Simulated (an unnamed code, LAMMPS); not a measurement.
# Amorphous ZrO2 (384 atoms): where an added charge goes: runs compared

Aim: add and remove one electron in amorphous ZrO2 (384 atoms), with atoms held and relaxed, and read trapping energy and localisation.

Computed with the unnamed code: Kohn-Sham DFT, r2SCAN, PAW (set soft_2), plane waves.

## 1. The cell as built

The cell holds 384 atoms: 128 Zr and 256 O. Its edges and angles: a = 16.941 Å, b = 16.941 Å, c = 16.941 Å, α = 90.0°, β = 90.0°, γ = 90.0°. 384 atoms (128 Zr, 256 O) placed at random at 5.13 g/cm³, melted at 5000 K for 10 ps at fixed volume with the Morse and Coulomb pair potential with partial charges (Pedone, Malavasi, Menziani, Cormack and Segre, J. Phys. Chem. B 110, 11780 (2006)). Quenched from 1800 K to 300 K at 500 K/ps and fixed volume, held 10 ps at zero pressure.

What the set-up can't give: The quench rate of 500 K/ps is many orders above laboratory rates, so the cell is likely richer in defects and strain than a real sample. The starting topology of bonds comes from the classical model, and needn't be the one that DFT or experiment would give. The Brillouin zone is sampled at Γ only, in a cell whose shortest periodic width is 17 Å.

## 2. The reference run

The reference is a single point at the end of the relaxation.

The charged cells start from the geometry of this run, on a uniform background, with spin and a narrow Fermi–Dirac smearing.

Its input, with most atom lines left out:

```yaml
crystal:
  lattice:
    - [16.94083, 0.0, 0.0]
    - [0.0, 16.94083, 0.0]
    - [0.0, 0.0, 16.94083]
  atoms:
    - { symbol: Zr, position: [0.6501, 0.8863, 0.81214] }
    - { symbol: Zr, position: [0.29328, 0.24948, 0.87696] }
    - { symbol: Zr, position: [0.38286, 0.01587, 0.22959] }
    - { symbol: Zr, position: [0.19493, 0.84706, 0.90475] }
    - { symbol: Zr, position: [0.96858, 0.76736, 0.02383] }
    - { symbol: Zr, position: [0.53903, 0.38392, 0.33834] }
    - { symbol: Zr, position: [0.44057, 0.33719, 0.70665] }
    [... atom lines 8 to 384 left out ...]
kpoints:
  mp_grid: { grid: [1, 1, 1] }
hamiltonian:
  xc: r2scan
scf:
  occupations: { method: fixed }
output:
  forces: true
  stress: true
  populations: true
  dos:
    method: { smearing: { sigma: 0.1 } }
    de: 0.1
    projected: { site_lists: { O: [O], Zr: [Zr] } }
  eigenvalues: true
  write_density: true
  write_potential: true
  volumetric_format: npy
  elf: true
```

- free energy per atom: -1779.2219 eV/atom
- r.m.s. force component: 0.01052 eV/Å
- pressure: -2.49 GPa

Filled and empty levels are parted by 3.78 eV (at Γ alone); a semilocal functional tends to put such gaps too low. In a disordered cell it changes from sample to sample, and tail or defect levels can set it.

## 3. The runs

Each row is one run, on 1 × NVIDIA H100 80GB HBM3 with 11 threads of AMD EPYC 7R13 (Zen 3), shared host. The free energy is the program's total, comparable only between runs with the same functional, potentials and atoms; between charge states it hangs on the program's zero of potential.

```
                                              run  atoms                outcome  ionic steps, all passes  free energy (eV)     time  host memory (GiB)  planned on the GPU (GiB)
                        Single point at the start    384              converged                        -       -683201.304    9.6 s                2.1                        27
                                       Relaxation    384              converged                       19       -683221.198  1.8 min                2.2                        27
             Single point at the relaxed geometry    384              converged                        -       -683221.198     19 s                6.4                        28
                    An extra electron, atoms held    384              converged                        -       -683208.191     44 s                6.8                        46
                 An extra electron, atoms relaxed    384              converged                       15       -683208.524    4 min                3.1                        45
An extra electron, levels at the relaxed geometry    384              converged                        -       -683208.524     41 s                6.7                        46
          Neutral at the geometry of the electron    384              converged                        -       -683220.439     16 s                3.7                        28
                        An extra hole, atoms held    384              converged                        -       -683230.327     67 s                6.7                        46
                     An extra hole, atoms relaxed    384  cut at the time limit                       18       -683231.170  4.6 min                3.0                        45
    An extra hole, levels at the relaxed geometry    384              converged                        -       -683231.170     39 s                6.7                        46
              Neutral at the geometry of the hole    384              converged                        -       -683219.992     14 s                3.7                        28
```

In some runs the program notes that the stability of the SCF solution was not settled.

The surroundings of Zr51, which holds the most spin of the extra electron after relaxation, nearest first, numbered as they follow in the input and with coordinates relative to it.

```
atom      x      y      z  distance (Å)  intrinsic-atomic-orbital charge (e)  moment (μB)
Zr51   0.00   0.00   0.00          0.00                                 1.39         0.15
O199  -0.74   1.78  -0.80          2.09                                -0.75         0.00
O354   1.59   1.21   0.84          2.17                                -0.77         0.00
O320   0.05  -2.02  -0.90          2.21                                -0.76         0.02
O327  -2.23  -0.39   0.02          2.26                                -0.74         0.00
O259   0.35   0.02  -2.25          2.28                                -0.72         0.00
O326   0.86  -1.39   1.60          2.28                                -0.79         0.01
O305  -1.08   0.99   1.83          2.34                                -0.76         0.00
```

The surroundings of O175, which holds the most spin of the extra hole after relaxation, nearest first, numbered as they follow in the input and with coordinates relative to it.

```
 atom      x      y      z  distance (Å)  intrinsic-atomic-orbital charge (e)  moment (μB)      Fx      Fy  Fz (eV/Å)
 O175   0.00   0.00   0.00          0.00                                -0.57         0.56   0.024   0.001     -0.006
 O157  -0.84   1.22  -1.48          2.09                                -0.63         0.34  -0.005   0.036      0.019
 Zr80   1.28   1.64  -0.74          2.20                                 1.51        -0.01  -0.073  -0.028     -0.031
  Zr3  -1.66   0.02   1.49          2.23                                 1.58         0.00  -0.001  -0.009     -0.031
Zr109  -0.30  -0.87  -2.08          2.27                                 1.50        -0.01   0.022   0.006     -0.014
 O148  -0.36  -1.57   2.12          2.66                                -0.81         0.03   0.018  -0.008      0.008
 O352  -1.97  -1.53  -1.17          2.76                                -0.74         0.00  -0.053   0.115      0.161
 O249   2.03   0.30   1.93          2.82                                -0.77         0.01   0.017  -0.025      0.005
 O205   2.82   0.16  -0.58          2.88                                -0.73         0.00   0.009  -0.007      0.014
 O135  -1.86   1.96   1.06          2.90                                -0.75         0.00  -0.012  -0.005      0.012
```

## 4. Energies and spread of the extra charge

Energies are differences within one cell and functional; the shift is the gain plus the neutral cell's energy at the new geometry, that is how much cheaper the vertical process becomes there. The spread is the participation number of the site moments (1/Σw², over the spin inside atomic spheres), with the atom that holds the largest share and the spin that the spheres hold in all.

```
 carrier  charged less neutral, atoms held (eV)  gain on relaxing (eV)  neutral cell at that geometry, less the reference (eV)  shift of the vertical energy (eV)       spread, atoms held          spread, relaxed
electron                                 13.007                  0.333                                                   0.759                              1.092  58; Zr22 5 % of 0.36 μB  4; Zr51 38 % of 0.40 μB
  hole *                                 -9.129                  0.843                                                   1.206                              2.050  36; O175 9 % of 1.06 μB  2; O175 56 % of 1.01 μB
```

* The relaxation stopped at its limit.

## 5. Outcome

The extra electron gains 0.33 eV as the atoms relax, and its spin goes from about 58 to 4 atoms: the atoms trap it, with the largest share on Zr51. The Zr51–O320 distance goes from 2.10 to 2.21 Å. With the atoms held, the spheres hold only 0.36 of the 0.82 μB, so the spread is read from a small part of the spin. The extra hole gains 0.84 eV as the atoms relax, and its spin goes from about 36 to 2 atoms: the atoms trap it, with the largest share on O175. The O175–O157 distance goes from 2.40 to 2.09 Å. Adding the two vertical energies gives 3.88 eV, against a gap of 3.78 eV in the neutral cell. The zero of the potential cancels in this sum; the excess isn't taken apart here: charging of a small cell, filling of bands on a coarse mesh and the attraction to the background can all enter.

**Limits.** Single energies of charged cells hang on the program's zero of potential. In the spin-polarised runs the search for a state of lower energy was switched off. No distortion was seeded, so a trapped state behind a barrier can't be found. Local and semilocal functionals favour spread-out charges, so trapping can be missed. The pressure of -2.5 GPa shows the cell to be stretched for this functional. Charged cells carry a uniform background, with no correction for images.

The DFT runs together took 15 min of wall time.

[Logs are printed without paths, hosts, clocks, repeated set-up lines and the standing remarks that a program may print on its own settings, such as how far it seeks lower states.]

[Hosts, paths, dates, database ids (printed as entryN), source tags and the programs' standing remarks are cut or masked in the printed files.]
